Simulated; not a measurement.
# Li_Si (−2) in a 108-atom cell of SiC (P6_3mc), part 2 of 2

One charge state (−2) of a substitutional impurity in SiC (P6_3mc), run in a cell of 108 host atoms with 1 Si taken out and 1 Li put in.

Plane-wave PAW DFT, r2SCAN; relaxation and single points of a defect supercell at fixed charge in a uniform background.

So far: Set-up; Relaxing the atoms, r2SCAN.

### Step 2. Relaxing the atoms, r2SCAN (continued)

Level of this step: plane-wave PAW DFT, r2SCAN; relaxation of all atoms of a defect supercell at fixed charge in a uniform background; PAW set soft_1.

The steps of the relaxation:

```csv
step,energy less that of the first step (eV),largest force component (eV/Å)
1,0.0000,3.5921
2,-3.4028,1.6521
3,-4.3215,1.3586
4,-4.5771,0.4518
5,-4.6250,0.0594
6,-4.6268,0.0192
```

The atoms that moved most (Å, from the sites as typed, ahead of the random displacement, the mean shift of all atoms taken out):

```csv
atom,dx,dy,dz,length
C71,-0.159,0.092,0.065,0.195
C104,-0.020,0.013,-0.138,0.140
C107,0.093,0.066,0.052,0.126
C59,-0.010,-0.113,0.052,0.124
Li101,0.041,-0.025,-0.050,0.069
Si89,-0.042,0.032,0.014,0.054
Si29,-0.048,0.020,0.014,0.054
Si50,-0.012,0.046,0.013,0.049
```

The largest force component ends at 0.0192 eV/Å, within the tolerance of 0.02 eV/Å. The energy fell by 4.63 eV, counted from the randomly displaced start.

Neighbours of Li101 at the end:

```csv
atom,distance (Å)
C104,1.984
C59,2.004
C107,2.008
C71,2.143
Si89,2.989
Si50,2.991
Si29,2.991
Si98,2.993
Si53,3.049
Si62,3.052
```

### Step 3. Levels and charges at this geometry

The relaxed structure is kept and the sampling changed to a 2×2×2 shifted mesh. This run also reports how far each state near the gap is spread, and the spin density at the nuclei.

The sampling is now a 2×2×2 shifted mesh.

The input, qm2_M1.point/input.yaml:

```yaml
crystal:
  checkpoint: "../qm2_M1.relax.run"
  host: checkpoint
total_charge: -2
basis:
  ecutwfc: 500
  xc_grid: 2
hamiltonian:
  xc: r2scan
  pseudopotentials: { kind: paw, paw: { folder: soft_1 } }
kpoints:
  mp_grid: { grid: [2, 2, 2], shift: [0.5, 0.5, 0.5] }
magnetization:
  spin_polarized: true
  initial_magnetization: 1
  spin_locking: { lock_magnetization: hard }
scf:
  occupations: { method: fermi_dirac, width: 0.01 }
  max_iter: 60
output:
  forces: true
  eigenvalues: true
  charged_corrections:
    epsilon: [7.09, 7.09, 7.35]
    static_epsilon: [10.43, 10.43, 10.95]
    defect_position: [0.666667, 0.666667, 0.499722]
  eigenstates: { localisation: true }
  populations: true
  efg: {}
  band_densities: [{ bands: [v1, v1] }, { bands: [c1, c1] }]
  write_density: true
  write_potential: true
  volumetric_format: npy
checkpoint:
  read: "../qm2_M1.relax.run"
  write: "../qm2_M1.point.run"
  compress: false
  write_wavefunctions: false
  write_every: 100000
```

On the command line:

```bash
$ dft run input.yaml --threads 4 --pin off --max-ram 15073MiB --backend cpu --events-out ev --progress --plain --runs-dir out
```

Numbers of over 12 decimals in the logs are rounded to 6 here.

Output:

```text
[...]
crystal.checkpoint: the structure is that of <dir>, a `relax` run, at its step 6: its result, under r2scan at a charge of -2 e; 108 atoms read, 0 with a starting moment; crystal.structure_sha256 for this input is
[...]
Crystal: 108 atoms, lattice volume = 1116.095 Å³
Basis set: ecut = 500 eV, 28399 PW (Γ), exchange–correlation on 144×144×240 points (8 copies of the dense FFT grid, shifted against one another)
Bands: 325, of which v1, the nominal top of the filled ones, is band 217 counted from 1 (216 counted from 0)
Symmetry: 1 space group operations
[...]
k-points: 4 of 8 (time reversal used)
[...]
Stability of the state it starts from, as read at its close in the collinear treatment: not read, because the mixer in use, unlike msr1, does not test its closes by its own steps (another_mixer); its run was given moments
Starting moments: Σ|m| = 1 μB on 108 of 108 sites; this step starts from the density that it was given
[...]
SCF iter  12: F=-47672.433059 eV  HF=-47672.433059 eV  |F-HF|=2.04e-9  |Δ(HF+E_count)|=   9.61e-9  Δρ=5.26e-7 (↑4.86e-7 ↓5.26e-7)  dr2=7.70e-9  dr2_τ=5.22e-11  dr2_m=3.29e-10  M=1.000 μB ∫|m|=1.156 μB  ethr=1.43e-11  ⟨swp⟩=8.5  Hψ=13086  notcnv=0
SCF 1 converged in 12 iterations: F = -47672.433059 eV  dr2 = 7.70e-9
[...]
this state was not tested for a lower state beside it, because the mixer in use, unlike msr1, does not test its closes by its own steps (another_mixer; see scf.mixing.algorithm and scf.lower_state_search)
SCF converged after 12 iterations
Magnetization: 1.0000 μB (217.0000 up, 216.0000 down)
Absolute magnetization: 1.1575 μB (∫|ρ↑−ρ↓|, with the PAW one-centre terms)
[...]
Per-site moments (μB) at R_I (Å): [(3.2812992691121624e-6, 0.775188), (-3.3369377629187696e-6, 0.775173), (-8.158097678717224e-5, 0.776320), [... 105 left out ...]
Free energy (F): -47672.433059 eV
[...]
Internal energy: -47672.433002 eV  (E = F + TS)
E sigma→0 (E₀):  -47672.433031 eV
Entropy (-TS):   -0.000057 eV (-0.001 meV/atom)
Fermi energy:    10.485566 (↑ 11.037743, ↓ 10.485566) eV
[...]
--- Forces (eV/Å), atoms counted from 1 ---
  atom   1  Si     0.04378387    -0.02322946     0.03114762
  atom   2  Si    -0.04510618     0.02225769     0.04156223
  [... 26 atoms left out ...]
  atom  29  Si     0.00683254     0.04105878     0.06472196
  [... 20 atoms left out ...]
  atom  50  Si    -0.04453005     0.04216829     0.05199066
  [... 2 atoms left out ...]
  atom  53  Si     0.04915046    -0.04770915     0.04757028
  [... 5 atoms left out ...]
  atom  59  C     -0.01933081    -0.03677050    -0.03316715
  [... 11 atoms left out ...]
  atom  71  C     -0.13820645     0.07507977    -0.03651316
  [... 17 atoms left out ...]
  atom  89  Si    -0.01730245    -0.02680647     0.05907145
  [... 8 atoms left out ...]
  atom  98  Si    -0.05656076     0.01943351     0.04437780
  [... 2 atoms left out ...]
  atom 101  Li     0.10386260    -0.04836761     0.11561380
  [... 2 atoms left out ...]
  atom 104  C      0.06995141    -0.05040257    -0.17035405
  [... 2 atoms left out ...]
  atom 107  C      0.01882183     0.02376238    -0.03722655
  [... 1 atom left out ...]
  max |Σ_I F_I| component: 8.26e-2 eV/Å
--- PAW observables at the nuclei: V_zz in 10²¹ V/m², potentials from the cell's mean, atoms counted from 1 ---
  [... 56 lines on atoms farther from the defect left out ...]
  atom  29  Si V_zz =    -2.621551   η = 0.0506   by run symmetry: allowed
            electrostatic potential = -1361.767076 V   contact ρ = 12850.787367 e/Å³   contact ρ_s (e/Å³): all electrons +0.011833, valence +0.012669
  [... 40 lines on atoms farther from the defect left out ...]
  atom  50  Si V_zz =    -3.100964   η = 0.3525   by run symmetry: allowed
[...]
atom  53  Si V_zz =    -2.619264   η = 0.3868   by run symmetry: allowed
[...]
atom  59  C  V_zz =    -1.534706   η = 0.1032   by run symmetry: allowed
[...]
atom  71  C  V_zz =    +2.487812   η = 0.0966   by run symmetry: allowed
[...]
atom  89  Si V_zz =    -2.645096   η = 0.0360   by run symmetry: allowed
[...]
atom  98  Si V_zz =    -3.106227   η = 0.3543   by run symmetry: allowed
[...]
atom 101  Li V_zz =    +0.286862   η = 0.1958   by run symmetry: allowed
[...]
atom 104  C  V_zz =    -1.594213   η = 0.0667   by run symmetry: allowed
[...]
atom 107  C  V_zz =    -1.496299   η = 0.1102   by run symmetry: allowed
[...]
F Makov-Payne    = n/a  (the rows are of the electrons' constant alone; dft place-levels tells what screens the charge)
[...]
--- Band table (eV; the first three rows and the last of 8) ---
[...]
[... further k-points left out ...]
--- Löwdin populations: 108 sites ---
  site symbol       q [e]    m [muB]
     0     Si      2.9466    -0.0000
     1     Si      2.9462     0.0000
  [... 26 atoms left out ...]
    28     Si      2.9567    -0.0006
  [... 20 atoms left out ...]
    49     Si      2.9437     0.0002
  [... 2 atoms left out ...]
    52     Si      2.9516    -0.0027
  [... 5 atoms left out ...]
    58      C      5.1292     0.0866
  [... 11 atoms left out ...]
    70      C      4.8865     0.6342
  [... 17 atoms left out ...]
    88     Si      2.9566    -0.0003
  [... 8 atoms left out ...]
    97     Si      2.9436     0.0002
  [... 2 atoms left out ...]
   100     Li      2.2801    -0.0006
  [... 2 atoms left out ...]
   103      C      5.1563     0.0257
  [... 2 atoms left out ...]
   106      C      5.1263     0.0927
  [... 1 atom left out ...]
  spilling = 0.010516 (of n_electrons = 433.000000)
--- Band densities, each state counted as filled ---
  window                                       electrons  max residual (eV)  cut levels
  bands: [v1, v1]                    1.000000 + 1.000000             2.9e-4           0
  bands: [c1, c1]                    1.000000 + 1.000000             7.1e-5           0
```

Wall time 9.3 min (4 threads of Arm Neoverse V1, shared host); peak memory 9.2 GiB; 37 min of CPU time.

In the SCF lines HF is the Harris–Foulkes energy and dr2 the Hartree energy of the density residual, in eV; the loop may stop once dr2 is under the threshold and the program's other checks hold. Hψ counts applications of the Hamiltonian.

Under r2SCAN at a 2×2×2 shifted mesh the largest force component on this structure is 0.17 eV/Å, so it isn't at rest in these settings.

From eigenstates.tsv, first k-point; energies on the run's zero. The participation number counts the atoms that a state is spread over, of 108; bands count from 0.

```csv
spin,band,energy (eV),occupation,participation,largest share on,share
down,210,8.741,1.00,63.1,C92,0.05
down,211,8.857,1.00,54.5,C95,0.04
down,212,8.929,1.00,72.9,C8,0.03
down,213,9.224,1.00,19.1,C104,0.11
down,214,9.697,1.00,10.3,C107,0.22
down,215,10.013,1.00,9.6,C104,0.25
down,216,10.636,0.00,5.8,C71,0.38
down,217,12.065,0.00,71.3,Si76,0.03
down,218,12.100,0.00,74.0,Si4,0.02
down,219,12.429,0.00,75.6,Si75,0.03
down,220,12.466,0.00,69.8,Si15,0.03
up,211,8.745,1.00,62.2,C92,0.05
up,212,8.881,1.00,65.2,C107,0.03
up,213,9.004,1.00,55.3,C59,0.04
up,214,9.501,1.00,13.0,C107,0.16
up,215,9.762,1.00,12.0,C107,0.18
up,216,9.926,1.00,9.4,C104,0.26
up,217,12.062,0.00,71.9,Si76,0.03
up,218,12.094,0.00,74.7,Si4,0.02
up,219,12.421,0.00,76.3,Si75,0.03
up,220,12.458,0.00,70.4,Si15,0.03
up,221,12.672,0.00,94.2,Si18,0.02
```

Under r2SCAN at the first k-point of a 2×2×2 shifted mesh, the highest filled state is spin down, spread over 10 of 108 atoms, and the lowest empty one, 0.62 eV above it, is spin down, spread over 6 of 108 atoms.

Valence electrons by atom (Löwdin), nearest atoms first, with the excess over far atoms of the same element, which can also hold differences between inequivalent host sites (the log counts sites from 0):

```csv
atom,distance from the centre (Å),electrons,excess
Li101,0.07,2.280,-
C59,2.01,5.129,0.143
C107,2.02,5.126,0.140
C104,2.03,5.156,0.170
C71,2.08,4.886,-0.100
Si89,3.03,2.957,0.000
Si29,3.04,2.957,0.000
Si53,3.04,2.952,-0.005
```

The largest moments in the atoms' spheres: C71 0.32, C107 0.05, C35 0.05, C47 0.05, C59 0.05, C69 0.02 μB.

Contact couplings A = (2/3) μ0 ge μB gN μN ρs / (2S h), for each element's most abundant magnetic isotope:

```csv
atom,isotope,distance from the centre (Å),contact spin density (e/Å³),A (MHz)
C71,13C,2.08,0.554,92.3
Si63,29Si,3.08,-0.212,27.9
Si77,29Si,3.08,-0.210,27.7
Si65,29Si,3.07,-0.210,27.7
C35,13C,4.74,0.0983,16.4
C47,13C,4.74,0.0965,16.1
C107,13C,2.02,0.0898,15.0
C59,13C,2.01,0.0834,13.9
C69,13C,4.76,0.0665,11.1
Si41,29Si,5.32,-0.0504,6.6
```

Spin density in the ac plane at fractional y = 0.667, through the centre, with atoms of Si and C and Li within 0.45 Å of it.

Values in units of 1e-2 e/Å³, 13 rows by 16 columns, each cell a mean:
```
 0.0  0.0  0.0  0.0  0.0  0.0  0.0  0.0  0.0  0.0  0.0  0.0  0.0  0.0  0.0  0.0
 0.0  0.0  0.0  0.0  0.0  0.0  0.0  0.0  0.0  0.0  0.0  0.0  0.0  0.0  0.0  0.0
 0.0  0.0  0.0  0.0  0.0  0.0  0.0  0.0  0.0  0.0  0.0  0.0  0.0  0.0  0.0  0.0
 0.0  0.0  0.0  0.0  0.0  0.0  0.0  0.0  0.1  0.0  0.0  0.0  0.0  0.0  0.0  0.0
 0.0  0.0  0.0  0.0  0.0  0.0  0.0 -0.1 -0.1  0.0  0.0  0.0  0.0  0.0  0.0  0.0
 0.0  0.2  0.0  0.4  0.1 -0.2 -0.3  0.2  3.1  2.3  0.4  0.1  0.5  0.2  0.0  0.1
 0.1  0.2  0.0  0.5  0.4  0.0 -0.5  0.7  2.9  2.0  0.6  0.5  0.6  0.3 -0.1  0.0
 0.0  0.0  0.0  0.0  0.0  0.1  0.0  0.0  0.0  0.2  1.0  0.6  0.1  0.0  0.0  0.0
 0.0  0.0  0.0  0.0  0.0  0.1  0.0  0.0  0.0  0.2  0.7  0.9  0.3  0.1  0.0  0.0
 0.0  0.0  0.0  0.0  0.0  0.0  0.0  0.0  0.0  0.0  0.0  0.1  0.1  0.0  0.0  0.0
 0.0  0.0  0.0  0.0  0.0  0.0  0.0  0.0  0.0  0.0  0.0  0.0  0.0  0.0  0.0  0.0
 0.0  0.0  0.0  0.0  0.0  0.0  0.0  0.0  0.0  0.0  0.0  0.0  0.0  0.0  0.0  0.0
 0.0  0.0  0.0  0.0  0.0  0.0  0.0  0.0  0.0  0.0  0.0  0.0  0.0  0.0  0.0  0.0
```
Columns run along a (9.2 Å), rows up along c (15.1 Å). Atoms in or near the plane, at fractional coordinates: Si at (0.00, 0.50), Si at (0.00, 0.00), C at (0.00, 0.87), C at (0.00, 0.37), Si at (0.33, 0.50), Si at (0.33, 0.00), C at (0.34, 0.87), C at (0.33, 0.37), Li at (0.67, 0.50), Si at (0.67, 0.00), C at (0.67, 0.87), C at (0.67, 0.37).

Electrostatic potential energy in the ac plane at fractional y = 0.667, through the centre, with atoms of Si and C and Li within 0.45 Å of it. With pseudopotentials it is smooth inside the atoms' cores, unlike the true potential.

Ten even steps from '_' (-26 eV) to '@' (13 eV), each cell a mean:
```
::..++%%@@%%**::....::**%%@@%%++..::..--##@@@@##--..
++##%%@@@@@@@@##++++##@@@@@@@@%%**++**%%@@@@@@@@%%**
__..##%%%%%%%%--____--%%%%%%%%##..____++%%%%%%%%++__
..--####**####++....++####**####--..::**##****##**::
@@@@%%##**##%%@@@@@@@@%%##**##%%@@@@@@@@%%####%%@@@@
@@@@@@@@@@@@@@@@@@@@@@@@@@@@@@@@@@@@@@@@@@@@@@@@@@@@
@@@@@@%%%%%%@@@@@@@@@@@@%%%%%%@@@@@@@@@@@@%%%%@@@@@@
@@@@%%##**##%%@@@@@@@@%%##**##%%@@@@@@@@%%****##@@@@
@@@@%%######%%@@@@@@@@%%######%%@@@@@@@@%%####%%@@@@
@@@@@@@@@@@@@@@@@@@@@@@@@@@@@@@@@@@@@@@@@@@@@@@@@@@@
==**%%@@@@@@%%**====##%%@@@@@@@@@@%%@@@@@@@@@@%%##==
==..++%%@@%%++..----..**@@@@@@%%==::--##@@@@@@##..::
::..**%%@@@@**::....::##@@@@@@@@++--==##@@@@@@##--..
++##@@@@@@@@@@##++++##@@@@@@@@@@@@%%@@@@@@@@@@@@%%**
__::##@@%%%%%%--____==%%@@@@@@%%--..::##@@@@%%%%++__
..==####**####==....++%%##**####..__..**##****##**::
@@@@%%######%%@@@@@@@@%%######@@%%%%%%@@%%####%%@@@@
@@@@@@@@@@@@@@@@@@@@@@@@@@@@@@@@@@@@@@@@@@@@@@@@@@@@
@@@@@@%%%%%%@@@@@@@@@@@@%%%%%%@@@@@@@@@@@@%%%%@@@@@@
@@@@%%##**##%%@@@@@@@@%%****##%%@@@@@@%%##****##@@@@
@@@@%%######%%@@@@@@@@%%######%%@@@@@@%%%%####%%@@@@
@@@@@@@@@@@@@@@@@@@@@@@@@@@@@@@@@@@@@@@@@@@@@@@@@@@@
==**%%%%%%%%%%**====**%%%%%%%%%%++==++##%%%%%%%%##++
==..==%%%%%%++..----..**%%%%%%==..==..::##%%%%##::..
```
Columns run along a (9.2 Å; values clipped at the 3rd and 97th percentile), rows up along c (15.1 Å). Atoms in or near the plane, at fractional coordinates: Si at (0.00, 0.50), Si at (0.00, 0.00), C at (0.00, 0.87), C at (0.00, 0.37), Si at (0.33, 0.50), Si at (0.33, 0.00), C at (0.34, 0.87), C at (0.33, 0.37), Li at (0.67, 0.50), Si at (0.67, 0.00), C at (0.67, 0.87), C at (0.67, 0.37).

Valence density in the ac plane at fractional y = 0.667, through the centre, with atoms of Si and C and Li within 0.45 Å of it. It is the smooth field of the valence electrons, not physical close to the nuclei.

Ten steps, logarithmic in the rise over the least value, from '_' (0.1 e/Å³) to '@' (4.3 e/Å³), each cell a mean:
```
======------============------==========--------====
****==::..::==++****++--::..::==******++--....--++**
####**==----++########++----==**######**==----==**##
####**======++**####**++======**######**++====++**##
======--------========--------==========--------====
__..::--==--::..____..::--==--::..____..--------..__
__..--++++++==::____::==++++++--..__..--==++++==--..
..::==++**++==::....--==++**++==::....--++****++--..
__..::======--..____::--====--::..__..::--====--::..
....::------::::....::------::..______..::------::..
--==============----========--..__....::--========--
::==++++++++++==----==++==--::..##@@@@==--====++==--
======--::--==========--::......**@@%%--..::::--====
**++==::..::==++****++--::..::--==++==--::....--++**
####++==--==++########++----==**######**==----++**##
####**======++######**++====++**######**++====++**##
====----------========------====++++++====------====
__..::------::..____..::------::......::--------..__
__..--++++++==::____::==++++++--..__..::==++++==--..
..::==++**++==::....--==++**++==::..::--++****++--..
__..::======--..____::--======::..__..::--====--::..
....::------::::....::--------::......::--------::..
--======++======----==============----============--
::==++++++++++==----==++++++++++==::--==++++++++==--
```
Columns run along a (9.2 Å), rows up along c (15.1 Å). Atoms in or near the plane, at fractional coordinates: Si at (0.00, 0.50), Si at (0.00, 0.00), C at (0.00, 0.87), C at (0.00, 0.37), Si at (0.33, 0.50), Si at (0.33, 0.00), C at (0.34, 0.87), C at (0.33, 0.37), Li at (0.67, 0.50), Si at (0.67, 0.00), C at (0.67, 0.87), C at (0.67, 0.37).

From the caveats of place-levels on the r2SCAN run of this state at a 2×2×2 shifted mesh, each cut to its opening words:

- charge −2 (1 μB): it parts from the run at its places by a charge that spreads by about 1.7 Å along one vector (1.4 Å or more is wide), by its potential at epsilon [7.09, 7.09, [...]
- charge −2 (1 μB): flagged: stability check not made

### Step 4. What came out

```json
{"charge": "−2", "total moment": "1.00 μB, locked in the input", "energy gained in the first finished relaxation of this state as set up": "4.63 eV, from the randomly displaced start", "largest displacement from the ideal sites": "0.19 Å", "neighbours of Li101": "C 1.98, C 2.00, C 2.01, C 2.14, Si 2.99, Si 2.99, Si 2.99, Si 2.99, Si 3.05 Å", "correction by place-levels, image charge and alignment (r2SCAN)": "0.89 eV", "move of Li101 off its site": "0.07 Å", "highest filled state at the first k-point": "spin down, spread over 10 of 108 atoms", "lowest empty state at the first k-point": "0.62 eV above it, spin down, spread over 6 of 108 atoms", "largest moment in an atom's sphere": "0.32 μB on C71"}
```

In words: At charge −2 the cell relaxes by 4.63 eV from its start (a figure that depends in part on that start) in its first finished relaxation; after the last one (r2SCAN) atoms stand up to 0.19 Å from the ideal sites; at the first k-point the highest filled state is spread over 10 of 108 atoms and the lowest empty one lies 0.62 eV above it. place-levels (r2SCAN) holds charge −2 at 1 μB, and puts (−1/−2) at 1.31 eV above the valence top, with a gap of 2.37 eV. The energy fell by 4.627 eV from the randomly displaced start; against the sites as typed, C71 ends farthest off, by 0.19 Å, once the mean shift is taken out. Against a neutral run at the same places, place-levels reads the difference in charge as wide (1.66 Å where it is widest against the cell, wide from 1.39 Å); the carrier so read can be that of either run. Limits: r2SCAN makes the gap too small and tends to spread out bound carriers; force components of up to 0.17 eV/Å remain in a run at the final settings.

[Logs are printed without paths, hosts, clocks, repeated set-up lines and the standing remarks that a program may print on its own settings, such as how far it seeks lower states.]

[Hosts, paths, dates, database ids (printed as entryN), source tags and the programs' standing remarks are cut or masked in the printed files.]

[A defect's name tells the site on which it was built; relaxed atoms can leave that site.]

[For some hosts the program warned that the k-mesh of the response run may be too coarse for force constants and the static dielectric constant; such warnings are not shown here.]
